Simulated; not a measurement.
# Simulated XPS, UPS and emission spectra of NaNO3

Aim: the valence spectrum of NaNO3 from He I to hard X-rays, and which orbitals make each feature.

Method: DFT, LDA, plane-wave PAW, default files, scalar-relativistic, in the first sound run; inputs show where later runs differ.

## (1) The structure

Symmetry: R32, No. 155, trigonal system. Conventional cell: a = 5.007 Å, b = 5.007 Å, c = 8.581 Å, α = 90.00°, β = 90.00°, γ = 120.00°. Nearest to Na lie 6 O at 2.38 Å. Nearest to O lie 1 N at 1.26 Å and 2 Na at 2.38 Å. N has 3 O at 1.26 Å nearest. Farther neighbours and most contacts between anions are not listed.

## (2) The base run

First the ground state, then the DOS by atom and shell, which the cross sections turn into spectra. The DOS is taken on a denser mesh than the density.

The input, input.yaml:

```yaml
crystal:
  lattice:
    - [2.5034634126, 1.4453752752, 2.8604419262]
    - [-2.5034634126, 1.4453752752, 2.8604419262]
    - [0.0, -2.8907505503, 2.8604419262]
  atoms:
    - { symbol: Na, position: [0.0, 0.0, 0.0] }
    - { symbol: O, position: [0.75143174, 0.24856826, 0.5] }
    - { symbol: O, position: [0.24856826, 0.5, 0.75143174] }
    - { symbol: O, position: [0.5, 0.75143174, 0.24856826] }
    - { symbol: "N", position: [0.5, 0.5, 0.5] }
kpoints:
  mp_grid: { grid: [6, 6, 6] }
  band_path:
    path:
      - [[0.0, 0.0, 0.0], [0.5, 0.5, 0.5], [0.663116, 0.336884, 0.5]]
      - [[0.5, -0.336884, 0.336884], [0.5, 0.0, 0.0], [0.0, 0.0, 0.0], [0.418442, -0.418442, 0.0]]
      - [[0.581558, 0.0, 0.418442], [0.5, 0.0, 0.5], [0.0, 0.0, 0.0]]
    npoints: 12
scf:
  occupations: { method: fermi_dirac, width: 0.02 }
  n_extra_bands: 14
hamiltonian:
  xc: lda
  pseudopotentials: { kind: paw }
output:
  forces: true
  stress: true
  dos:
    projected: true
    de: 0.05
    e_range: [-36, 12]
    nscf_kmesh: { grid: [12, 12, 12] }
  fatbands: true
```

The run is started by

```bash
$ dft run input.yaml --threads 2 --pin off --max-ram 4096MiB --backend cpu --events-out ev --progress --plain --runs-dir out
```

Numbers of over 12 decimals in the logs are rounded to 6 here.

Output:

```text
scf.n_extra_bands = 14 over 16 filled bands (N_el = 32.0): the run solves 30 bands
Engine: dft, aarch64-unknown-linux-gnu
Pseudopotentials: kind: paw
Pseudopotential: Na, paw, valence charge 9, recommended cutoff 420 eV (normal), Na.paw
Pseudopotential: O, paw, valence charge 6, recommended cutoff 420 eV (normal), O.paw
Pseudopotential: N, paw, valence charge 5, recommended cutoff 420 eV (normal), N.paw
Functional definition: SPW92
  exchange = slater_x
  correlation = pw_c
Crystal: 5 atoms, lattice volume = 62.102 Å³
Basis set: ecut = 420 eV, 1209 PW (Γ)
Bands: 30, of which v1, the nominal top of the filled ones, is band 16 counted from 1 (15 counted from 0)
Symmetry: 6 space group operations
Space group: R32 (ITA 155), of the structure as read, at distance tolerance 4.0e-5 Å
k-points: 32 of 216 (time reversal used)
Non-local potential: Na, projectors of the file, l = 0: 3, l = 1: 2, l = 2: 1
Non-local potential: O, projectors of the file, l = 0: 2, l = 1: 2, l = 2: 1
Non-local potential: N, projectors of the file, l = 0: 2, l = 1: 2, l = 2: 1
PAW form: soft (Blöchl's): semilocal exchange-correlation on the pseudo side does not see the compensation charge
PAW frozen core: Na, regenerated for the run's functional, and the local potential with it (the file was generated under x = pbe(κ = 0.804, μ = 0.219515), c = pbe(β = 0.066725))
PAW frozen core: O, regenerated for the run's functional, and the local potential with it (the file was generated under x = pbe(κ = 0.804, μ = 0.219515), c = pbe(β = 0.066725))
PAW frozen core: N, regenerated for the run's functional, and the local potential with it (the file was generated under x = pbe(κ = 0.804, μ = 0.219515), c = pbe(β = 0.066725))
PAW one-centre angular grid: Na, 110 points (default); XC on 64 Gauss nodes
PAW one-centre angular grid: O, 110 points (default); XC on 64 Gauss nodes
PAW one-centre angular grid: N, 110 points (default); XC on 64 Gauss nodes
Initial density: superposition of atomic densities (neutral atoms: chi_scale 0, normalization atom), corrected by the library's trained network
Initial wavefunctions: pseudopotential atomic-orbital guess
Functional: x = slater, c = lda
SCF iter   1: F=—  HF=-3503.526761 eV  |F-HF|=—  |Δ(HF+E_count)|=         —  Δρ=1.25e-2  dr2=7.29e-2  ethr=1.77e-3  ⟨swp⟩=6.1  Hψ=4799  notcnv=0  defer=20
preconditioner: auto → none  [insulator: Δε(μ)=2.696 eV  Ē_g=24.057 eV  σ=0.020 eV  W_gap=1.00  n_scr=14 (ndim 8)  ℏωp=25.8 eV  f_vac=0.174  D(μ)=0.00/eV (n_scr^D=0)  ε∞_Penn≈2.2]
SCF iter   2: F=—  HF=-3503.501205 eV  |F-HF|=—  |Δ(HF+E_count)|=   2.56e-2  Δρ=4.31e-3  dr2=4.58e-3  ethr=2.28e-4  ⟨swp⟩=3.0  Hψ=1905  notcnv=0  defer=265
SCF iter   3: F=—  HF=-3503.499848 eV  |F-HF|=—  |Δ(HF+E_count)|=   1.36e-3  Δρ=1.63e-3  dr2=1.11e-3  ethr=1.43e-5  ⟨swp⟩=2.0  Hψ=1288  notcnv=0  defer=265
SCF iter   4: F=—  HF=-3503.499579 eV  |F-HF|=—  |Δ(HF+E_count)|=   2.69e-4  Δρ=6.88e-4  dr2=1.51e-4  ethr=3.47e-6  ⟨swp⟩=2.0  Hψ=1118  notcnv=0  defer=265
SCF iter   5: F=—  HF=-3503.499538 eV  |F-HF|=—  |Δ(HF+E_count)|=   4.08e-5  Δρ=2.09e-4  dr2=1.08e-5  ethr=4.73e-7  ⟨swp⟩=2.3  Hψ=924  notcnv=0  defer=265
SCF iter   6: F=—  HF=-3503.499532 eV  |F-HF|=—  |Δ(HF+E_count)|=   5.88e-6  Δρ=3.20e-5  dr2=2.31e-7  ethr=3.38e-8  ⟨swp⟩=2.4  Hψ=1217  notcnv=0  defer=265
SCF iter   7: F=-3503.499532 eV  HF=-3503.499532 eV  |F-HF|=4.07e-10  |Δ(HF+E_count)|=   5.89e-9  Δρ=4.07e-6  dr2=4.56e-9  ethr=3.13e-10  ⟨swp⟩=8.3  Hψ=4493  notcnv=0
SCF 1 converged in 7 iterations: F = -3503.499532 eV  dr2 = 4.56e-9
  greatest PAW one-centre occupation: 0.999 electrons in one spin orbital (limit 2), on the Na atom at site 0 (counted from 0), in its partial waves of l = 0
NSCF: frozen V_eff on 87 k-points
NSCF: frozen V_eff on 189 k-points
SCF converged after 7 iterations
Free energy (F): -3503.499532 eV
Harris-Foulkes:  -3503.499532 eV  (|F-HF|=4.07e-10)
Internal energy: -3503.499532 eV  (E = F + TS)
E sigma→0 (E₀):  -3503.499532 eV
Fermi energy:    3.091530 eV
--- Per-component energies (eV) ---
  E_band       = -376.205989
  E_kinetic    = 772.050322
  E_local      = -2913.852864  (includes V_loc(G=0)·N_el)
  E_nonlocal   = 314.121891
  E_hartree    = 1010.569448
  E_xc         = -310.357068
  E_vxc        = -399.129161  (∫ρ·V_xc dr)
  E_paw        = -803.906482  (= ΣΔE_a)
  E_vpaw       = -170.545001  (= ΣTr[D̂ρ^β])
  E_aug_tail   = 0.007670  (compensation charges beyond the density's cutoff)
  E_ewald      = -1572.644147
  E_core_change = 0.511699  (= ΣΔE_core)
  E_smearing   = -0.000000  (= −TS)
  E_closure    = -0.000000  (closes the sum)
  Σ components = -3503.499532   (vs F -3503.499532, Δ=0.00e0)
--- Forces (eV/Å), atoms counted from 1 ---
  atom   1  Na    -0.00000000     0.00000000     0.00000000
  atom   2  O     -0.84802522     0.00000000     0.00000000
  atom   3  O      0.42401261     0.73441138    -0.00000000
  atom   4  O      0.42401261    -0.73441138     0.00000000
  atom   5  N     -0.00000000     0.00000000    -0.00000000
  max |Σ_I F_I| component: 1.09e-16 eV/Å
--- Stress (GPa, compression-positive) ---
       -5.735040       0.000000       0.000000
        0.000000      -5.735040       0.000000
        0.000000       0.000000      -1.863216
  P = ⅓ Tr σ = -4.4444 GPa (-44.444 kbar)
--- Band table (eV; the first three rows and the last of 32) ---
  k-point 0: bands = [... 12 lower, -0.4204, -0.0324, -0.0324, 1.2851, 5.5313, 6.9201, 12.3497, 12.4113, ... 10 higher]
  k-point 1: bands = [... 12 lower, -0.3778, -0.1771, 0.0014, 1.3687, 5.4614, 7.3750, 11.5894, 12.1276, ... 10 higher]
  k-point 2: bands = [... 12 lower, -0.5751, -0.2596, 0.1343, 1.5339, 5.3794, 8.3510, 10.9595, 11.3262, ... 10 higher]
  k-point 31: bands = [... 12 lower, -0.1587, 0.3598, 0.3598, 1.0583, 4.4498, 10.4086, 12.0636, 12.0636, ... 10 higher]
```

Elapsed: 18 s, on 2 threads of Arm Neoverse V2, shared host; peak memory 0.4 GiB; 36 s of CPU time.

Numbers from this step:

```
free energy                                    : -3503.4995 eV
Fermi energy                                   : 3.092 eV
symmetry operations                            : 6
pressure                                       : -4.444 GPa
gap on the k-mesh                              : 2.775 eV
zero of energy                                 : valence-band maximum
share of occupied states in no projected shell : 0.0063 of the occupied states in the window
gap on the path                                : 2.776 eV
least direct gap on the path                   : 3.391 eV
valence top on path                            : -0.0014 eV
```

Electronic bands along the path, in eV, zero at the valence-band maximum; v1 is the highest filled band, c1 the lowest empty one:

| point | v4 | v3 | v2 | v1 | c1 | c2 |
| --- | --- | --- | --- | --- | --- | --- |
| Γ | -2.10 | -1.71 | -1.71 | -0.39 | 3.86 | 5.25 |
| halfway | -1.84 | -1.82 | -1.07 | -0.51 | 3.10 | 6.89 |
| T | -1.83 | -1.31 | -1.31 | -0.62 | 2.77 | 8.73 |
| halfway | -1.92 | -1.41 | -1.32 | -0.51 | 2.89 | 8.84 |
| H2 | -2.11 | -1.64 | -1.34 | -0.27 | 3.16 | 8.88 |
| jump to H0 | -2.11 | -1.64 | -1.34 | -0.27 | 3.16 | 8.88 |
| halfway | -2.24 | -2.09 | -1.41 | 0.00 | 3.62 | 8.00 |
| L | -2.29 | -1.98 | -1.46 | -0.06 | 3.68 | 7.33 |
| halfway | -2.17 | -1.90 | -1.62 | -0.22 | 3.74 | 6.16 |
| Γ | -2.10 | -1.71 | -1.71 | -0.39 | 3.86 | 5.25 |
| halfway | -2.09 | -2.04 | -1.69 | -0.09 | 3.79 | 6.61 |
| S0 | -2.29 | -2.17 | -1.21 | -0.03 | 3.49 | 8.46 |
| jump to S2 | -2.29 | -2.17 | -1.21 | -0.03 | 3.49 | 8.46 |
| halfway | -2.30 | -2.17 | -1.15 | -0.04 | 3.45 | 8.59 |
| F | -2.31 | -2.16 | -1.13 | -0.05 | 3.44 | 8.62 |
| halfway | -2.08 | -2.01 | -1.36 | -0.24 | 3.52 | 6.72 |
| Γ | -2.10 | -1.71 | -1.71 | -0.39 | 3.86 | 5.25 |

Of the projections kept (Na s, O s, O p, N s, N p, not projected), the largest for each band there; the rest of the weight can lie on other orbitals:

| point | v4 | v3 | v2 | v1 | c1 | c2 |
| --- | --- | --- | --- | --- | --- | --- |
| Γ | O p 0.99 | O p 0.98 | O p 0.98 | O p 0.99 | O p 0.62 | Na s 0.65 |
| T | O p 0.98 | O p 0.99 | O p 0.99 | O p 0.98 | O p 0.49 | not projected 0.34 |
| H2 | O p 0.96 | O p 0.98 | O p 0.99 | O p 0.99 | O p 0.56 | O p 0.33 |
| H0 | O p 0.96 | O p 0.98 | O p 0.99 | O p 0.99 | O p 0.56 | O p 0.33 |
| L | O p 0.99 | O p 0.99 | O p 0.99 | O p 0.99 | O p 0.59 | not projected 0.76 |
| Γ | O p 0.99 | O p 0.98 | O p 0.98 | O p 0.99 | O p 0.62 | Na s 0.65 |

The electronic bands as a text plot (rows in eV, shown from -8.0 to 5.2 only; labels by their first letter):

```
    5.0 |                                +
    4.4 |
    3.9 |++                 +++++++++++++++++++++++          ++++
    3.3 |  ++++         ++++                       ++++++++++
    2.8 |      +++++++++
    2.2 |
    1.7 |
    1.1 |
    0.6 |
    0.0 |               **************       ***************
   -0.6 |***************              *******               *****
   -1.1 |   ***************                       **********
   -1.7 |*****************************************          *****
   -2.2 |********     *******************************************
   -2.8 |                   ********           ***
   -3.3 |
   -3.9 |
   -4.4 |
   -5.0 |
   -5.5 |
   -6.1 |
   -6.6 |
   -7.2 |********************************************************
   -7.7 |  ******         *************     *******************
         Γ          T  H|H       L       Γ         S|SF         Γ
```

The DOS has structure finer than the step of the table below, so its rows give means over 2 eV, whole bins alone (the curve runs from -26.9 to 13.4 eV). Peaks (eV: height): total -25.4: 18.2, -20.8: 47.0, -19.8: 27.8, -7.1: 16.5; O 2p -7.1: 9.08, -2.2: 12.1, -1.4: 4.56, -0.1: 7.61; O 2s -25.4: 7.11, -19.8: 15.3, -9.1: 4.51, -7.1: 4.47; N 2p -19.8: 9.31, -7.8: 2.94, -7.1: 2.62, 13.2: 1.55; Na 3s -25.4: 0.364, -7.2: 0.306, 7.3: 0.326, 9.0: 1.84.

* holds the states left over by the projection beside any projected weight of its own. The DOS by E, zero at the valence-band maximum; means over each step; 7 of 8 lines; values in states/eV/cell:

| E (eV) | total | O 2p | O 2s | N 2p | Na 3s | Na 3p* | N 2s |
| --- | --- | --- | --- | --- | --- | --- | --- |
| -22 | 0 | 0 | 0 | 0 | 0 | 0 | 0 |
| -20 | 5.00 | 0.116 | 1.16 | 0.703 | 0.00994 | 0 | 7.9e-4 |
| -18 | 0 | 0 | 0 | 0 | 0 | 0 | 0 |
| -16 | 0 | 0 | 0 | 0 | 0 | 0 | 0 |
| -14 | 0 | 0 | 0 | 0 | 0 | 0 | 0 |
| -12 | 0 | 0 | 0 | 0 | 0 | 0 | 0 |
| -10 | 0.975 | 0.355 | 0.463 | 0.00627 | 0.0398 | 0.0123 | 0.0984 |
| -8 | 2.84 | 1.42 | 0.513 | 0.834 | 0.0280 | 0.0396 | 0.00347 |
| -6 | 0.186 | 0.101 | 0.0499 | 0.0306 | 1.0e-3 | 0.00303 | 1.1e-5 |
| -4 | 0 | 0 | 0 | 0 | 0 | 0 | 0 |
| -2 | 3.99 | 3.89 | 0.0132 | 0.00912 | 0.0355 | 0.0432 | 6.3e-4 |
| 0 | 1.01 | 0.998 | 1.9e-4 | 9.0e-4 | 0.00191 | 0.00467 | 0 |
| 2 | 0.0419 | 0.0212 | 1.2e-4 | 0.0160 | 0.00334 | 0.00125 | 0 |
| 4 | 0.958 | 0.551 | 0.00292 | 0.361 | 0.0188 | 0.0242 | 1.7e-4 |
| 6 | 0.222 | 0.0181 | 0.0414 | 0.00294 | 0.132 | 0.0160 | 0.0112 |
| 8 | 0.945 | 0.155 | 0.0703 | 0.0225 | 0.274 | 0.278 | 0.146 |
| 10 | 2.54 | 0.362 | 0.0807 | 0.131 | 0.322 | 1.43 | 0.214 |
| 12 | 1.50 | 0.205 | 0.0496 | 0.184 | 0.0339 | 0.965 | 0.0629 |

Sums over each group's atoms; a table of it gives point samples, which can step over narrow peaks. The DOS of the group by E, zero at the valence-band maximum; values in states/eV:

| E (eV) | O2: O 2p | O2: O 2s | N5: N 2p | Na1: Na 3s | N5: N 2s | Na1: Na 2p |
| --- | --- | --- | --- | --- | --- | --- |
| -22.5 | 0 | 0 | 0 | 0 | 0 | 0 |
| -20.0 | 0.210 | 2.17 | 1.32 | 0.0209 | 1.9e-4 | 0 |
| -17.5 | 0 | 0 | 0 | 0 | 0 | 0 |
| -15.0 | 0 | 0 | 0 | 0 | 0 | 0 |
| -12.5 | 0 | 0 | 0 | 0 | 0 | 0 |
| -10.0 | 0 | 0 | 0 | 0 | 0 | 0 |
| -7.5 | 0.485 | 0.0281 | 0.673 | 0.00330 | 0.00101 | 0 |
| -5.0 | 0 | 0 | 0 | 0 | 0 | 0 |
| -2.5 | 3.73 | 0.0377 | 0.0129 | 0.164 | 5.8e-4 | 0 |
| 0.0 | 4.37 | 6.2e-4 | 0.00375 | 0.00441 | 5.9e-6 | 0 |
| 2.5 | 0 | 0 | 0 | 0 | 0 | 0 |
| 5.0 | 0 | 0 | 0 | 0 | 0 | 0 |
| 7.5 | 0.0835 | 0.0732 | 0.0215 | 0.306 | 0.0843 | 0 |
| 10.0 | 0.272 | 0.0629 | 0.148 | 0.181 | 0.133 | 0 |
| 12.5 | 0.314 | 0.0845 | 0.326 | 0.0261 | 0.0624 | 0 |

This run's widths, added to any smearing of the DOS itself: Gaussian 0.1 eV, Lorentzian 0.2 eV plus 0.08 an eV of depth. The intensity by binding energy, zero at the valence-band maximum; values in % of the maximum within 13 eV:

| binding energy (eV) | 21.2 eV | 40.8 eV | 250 eV | 1486.7 eV | 9251.7 eV |
| --- | --- | --- | --- | --- | --- |
| -1 | 1.61 | 1.81 | 2.20 | 1.46 | 0.835 |
| 0 | 45.4 | 45.4 | 45.3 | 19.8 | 4.54 |
| 1 | 20.8 | 21.0 | 21.4 | 9.99 | 3.00 |
| 2 | 91.5 | 91.5 | 91.5 | 40.9 | 10.6 |
| 3 | 9.44 | 10.0 | 10.8 | 6.20 | 3.02 |
| 4 | 1.93 | 2.91 | 4.01 | 3.66 | 2.89 |
| 5 | 0.836 | 2.73 | 4.46 | 5.31 | 4.87 |
| 6 | - | 5.91 | 9.98 | 13.4 | 13.1 |
| 7 | - | 38.8 | 64.9 | 91.4 | 91.6 |
| 8 | - | 24.4 | 31.2 | 35.2 | 32.2 |
| 9 | - | 13.4 | 37.6 | 68.6 | 73.4 |
| 10 | - | 4.68 | 13.3 | 23.1 | 24.3 |
| 11 | - | 1.78 | 5.18 | 7.73 | 7.57 |
| 12 | - | 1.14 | 3.84 | 5.06 | 4.57 |
| 13 | - | 0.941 | 3.77 | 4.57 | 3.85 |
| 14 | - | 0.923 | 4.31 | 4.98 | 4.00 |
| 15 | - | 1.05 | 5.49 | 6.19 | 4.85 |
| 16 | - | 1.36 | 7.70 | 8.65 | 6.72 |
| 17 | - | 2.07 | 12.1 | 13.8 | 10.8 |
| 18 | - | 3.83 | 22.3 | 26.4 | 21.4 |
| 19 | - | 9.37 | 52.1 | 65.8 | 56.3 |
| 20 | - | 18.8 | 117 | 131 | 100 |
| 21 | - | 18.2 | 146 | 120 | 60.5 |
| 22 | - | 7.56 | 59.7 | 50.6 | 27.1 |
| 23 | - | 3.75 | 27.2 | 26.8 | 17.8 |
| 24 | - | 3.10 | 19.5 | 25.2 | 21.5 |
| 25 | - | 4.26 | 23.2 | 39.0 | 38.7 |
| 26 | - | 3.43 | 18.3 | 31.8 | 32.1 |

Maxima picked by a test of local sharpness, so broad peaks and shoulders can be missing; peaks within 0.45 eV of a curve's cut are left out. Valence peaks, by row:

| photon energy (eV) | binding energy (eV) | height (% of the maximum within 13 eV) | main shell | its share (%) |
| --- | --- | --- | --- | --- |
| 21.2 | 2.122 | 100 | O 2p | 99.72 |
| 21.2 | 1.422 | 50.37 | O 2p | 99.7 |
| 21.2 | 0.07244 | 57.93 | O 2p | 99.88 |
| 40.8 | 20.57 | 20.15 | Na 2p | 66.93 |
| 40.8 | 9.122 | 13.75 | O 2p | 66.35 |
| 40.8 | 7.172 | 43.63 | O 2p | 69.38 |
| 40.8 | 2.122 | 100 | O 2p | 99.51 |
| 40.8 | 1.422 | 50.5 | O 2p | 99.38 |
| 40.8 | 0.07244 | 57.91 | O 2p | 99.69 |
| 250 | 25.27 | 23.96 | O 2s | 40.64 |
| 250 | 20.72 | 155.3 | Na 2p | 86.88 |
| 250 | 9.172 | 40.21 | O 2s | 63.98 |
| 250 | 7.172 | 71.46 | O 2s | 48.54 |
| 250 | 2.122 | 100 | O 2p | 98.09 |
| 250 | 1.422 | 50.68 | O 2p | 97.61 |
| 250 | 0.07244 | 57.6 | O 2p | 98.79 |
| 1487 | 25.32 | 41.66 | O 2s | 56.4 |
| 1487 | 20.52 | 134.9 | Na 2p | 61.35 |
| 1487 | 9.172 | 74.42 | O 2s | 83.13 |
| 1487 | 7.122 | 100 | O 2s | 84.06 |
| 1487 | 2.122 | 44.9 | O 2p | 91.89 |
| 1487 | 1.422 | 22.9 | O 2p | 90.88 |
| 1487 | 0.07244 | 24.98 | O 2p | 95.84 |
| 9252 | 25.37 | 42.03 | O 2s | 63.88 |
| 9252 | 19.87 | 102 | O 2s | 86.77 |
| 9252 | 9.172 | 79.9 | O 2s | 88.47 |
| 9252 | 7.122 | 100 | O 2s | 96.05 |
| 9252 | 2.172 | 12.02 | O 2p | 64.75 |
| 9252 | 0.07244 | 5.584 | O 2p | 81.95 |

The intensity has structure finer than the step of the table below, so its rows give means over 1 eV, whole bins alone (the curve runs from -26.9 to 1.40 eV). Peaks (eV: height): O K -7.2: 30.1, -2.1: 99.2, -0.1: 55.8; O K, E along x -7.1: 40.1, -2.1: 90.7, -0.1: 81.8; O K, E along y -7.1: 40.1, -2.1: 90.7, -0.1: 81.8; O K, E along z -7.8: 24.9, -2.1: 116, -1.4: 119; N K -19.8: 53.2, -7.7: 99.6.

Shapes are the site's partial DOS without matrix elements, which overweights lines from ligand s bands. Intensity against emission energy less the core level's binding energy, zero at the valence-band maximum; means over each step; 7 of 8 lines; values in % of the unpolarised maximum:

| emission energy less the core level's binding energy (eV) | O K | O K, E along x | O K, E along y | O K, E along z | N K | N K, E along x | N K, E along y |
| --- | --- | --- | --- | --- | --- | --- | --- |
| -26 | 1.19 | 1.77 | 1.77 | 0.0329 | 1.11 | 1.60 | 1.60 |
| -25 | 1.38 | 2.05 | 2.05 | 0.0374 | 1.56 | 2.27 | 2.27 |
| -24 | 0.713 | 1.05 | 1.05 | 0.0422 | 2.36 | 3.46 | 3.46 |
| -23 | 0.418 | 0.600 | 0.600 | 0.0518 | 4.00 | 5.90 | 5.90 |
| -22 | 0.401 | 0.564 | 0.564 | 0.0757 | 8.17 | 12.1 | 12.1 |
| -21 | 0.664 | 0.935 | 0.935 | 0.122 | 21.0 | 31.4 | 31.4 |
| -20 | 1.22 | 1.77 | 1.77 | 0.108 | 47.0 | 70.4 | 70.4 |
| -19 | 0.823 | 1.19 | 1.19 | 0.0860 | 30.2 | 45.1 | 45.1 |
| -18 | 0.376 | 0.520 | 0.520 | 0.0858 | 10.6 | 15.7 | 15.7 |
| -17 | 0.253 | 0.331 | 0.331 | 0.0963 | 4.97 | 7.19 | 7.19 |
| -16 | 0.224 | 0.280 | 0.280 | 0.114 | 2.94 | 4.09 | 4.09 |
| -15 | 0.236 | 0.284 | 0.284 | 0.140 | 2.07 | 2.68 | 2.68 |
| -14 | 0.279 | 0.329 | 0.329 | 0.179 | 1.68 | 1.95 | 1.95 |
| -13 | 0.367 | 0.430 | 0.430 | 0.241 | 1.58 | 1.56 | 1.56 |
| -12 | 0.549 | 0.649 | 0.649 | 0.349 | 1.76 | 1.40 | 1.40 |
| -11 | 1.02 | 1.25 | 1.25 | 0.569 | 2.41 | 1.45 | 1.45 |
| -10 | 3.33 | 4.39 | 4.39 | 1.20 | 4.54 | 1.92 | 1.92 |
| -9 | 7.95 | 10.0 | 10.0 | 3.82 | 13.8 | 3.72 | 3.72 |
| -8 | 13.7 | 11.3 | 11.3 | 18.5 | 73.1 | 16.7 | 16.7 |
| -7 | 22.4 | 29.2 | 29.2 | 9.02 | 63.9 | 52.1 | 52.1 |
| -6 | 4.44 | 5.59 | 5.59 | 2.14 | 11.1 | 8.82 | 8.82 |
| -5 | 1.92 | 2.12 | 2.12 | 1.53 | 3.63 | 2.50 | 2.50 |
| -4 | 2.37 | 2.32 | 2.32 | 2.47 | 1.90 | 1.27 | 1.27 |
| -3 | 14.7 | 14.7 | 14.7 | 14.8 | 1.43 | 1.07 | 1.07 |
| -2 | 72.7 | 61.8 | 61.8 | 94.3 | 1.93 | 1.35 | 1.35 |
| -1 | 26.9 | 11.4 | 11.4 | 57.8 | 1.04 | 0.567 | 0.567 |
| 0 | 27.3 | 39.1 | 39.1 | 3.67 | 0.657 | 0.391 | 0.391 |

Recipe: projected DOS times atomic cross section and asymmetry factor (unpolarised light, 54.7° from the beam), occupied states only, Fermi edge at 300 K, a Lorentzian width of 0.2 eV growing by 0.08 eV per eV of binding energy, and a resolution of 0.1 eV. Curves are cut 10 eV under the photon energy, above any shell that the free atom's threshold puts out of reach, or at the lower edge of the window: 6 eV at 21.2 eV, 26.9 eV at 40.8 eV, 26.9 eV at 250 eV, 26.9 eV at 1486.7 eV and 26.9 eV at 9251.7 eV. A star in tables and legends marks shells that hold the states left over by the projection (0.6 % of the filled ones), a stand-in for orbitals that the files don't project on. Matrix elements of the solid and inelastic losses aren't modelled, nor non-dipole terms, which matter above 3 keV.

Share of each shell in the spectrum's area (%), by photon energy:

| shell | 21.2 eV | 40.8 eV | 250 eV | 1486.7 eV | 9251.7 eV |
| --- | --- | --- | --- | --- | --- |
| Na 2p | 0.0 | 12.9 | 45.7 | 28.8 | 9.8 |
| O 2s | 0.0 | 6.1 | 23.4 | 53.6 | 78.7 |
| O 2p | 99.7 | 67.1 | 24.7 | 9.9 | 2.4 |
| N 2s | 0.0 | 1.5 | 3.3 | 6.4 | 8.3 |
| N 2p | 0.2 | 12.3 | 2.8 | 1.0 | 0.2 |

Cross sections used, in Mb an electron:

| shell | 21.2 eV | 40.8 eV | 250 eV | 1486.7 eV | 9251.7 eV |
| --- | --- | --- | --- | --- | --- |
| Na 2p | - | 0.74 | 0.10 | 4.4e-4 | 5.2e-7 |
| O 2s | - | 0.40 | 0.059 | 9.4e-4 | 4.8e-6 |
| O 2p | 2.7 | 1.6 | 0.023 | 6.3e-5 | 5.3e-8 |
| N 2s | - | 0.52 | 0.044 | 5.8e-4 | 2.6e-6 |
| N 2p | 3.1 | 1.3 | 0.011 | 2.8e-5 | 2.1e-8 |

At this level the gap is 2.78 eV on the path.

(Part 1 of 5 ends here.)

[Logs are printed without paths, hosts, clocks, repeated set-up lines and the standing remarks that a program may print on its own settings, such as how far it seeks lower states.]

[Hosts, paths, dates, database ids (printed as entryN), source tags and the programs' standing remarks are cut or masked in the printed files.]

[Maps of the electrostatic potential energy from the program leave out the sawtooth potential of an applied field or a dipole correction, so their vacuum need not be flat; work functions include it.]

[Peak lists hold at most the 14 tallest peaks of each spectrum; further lines can be left out.]
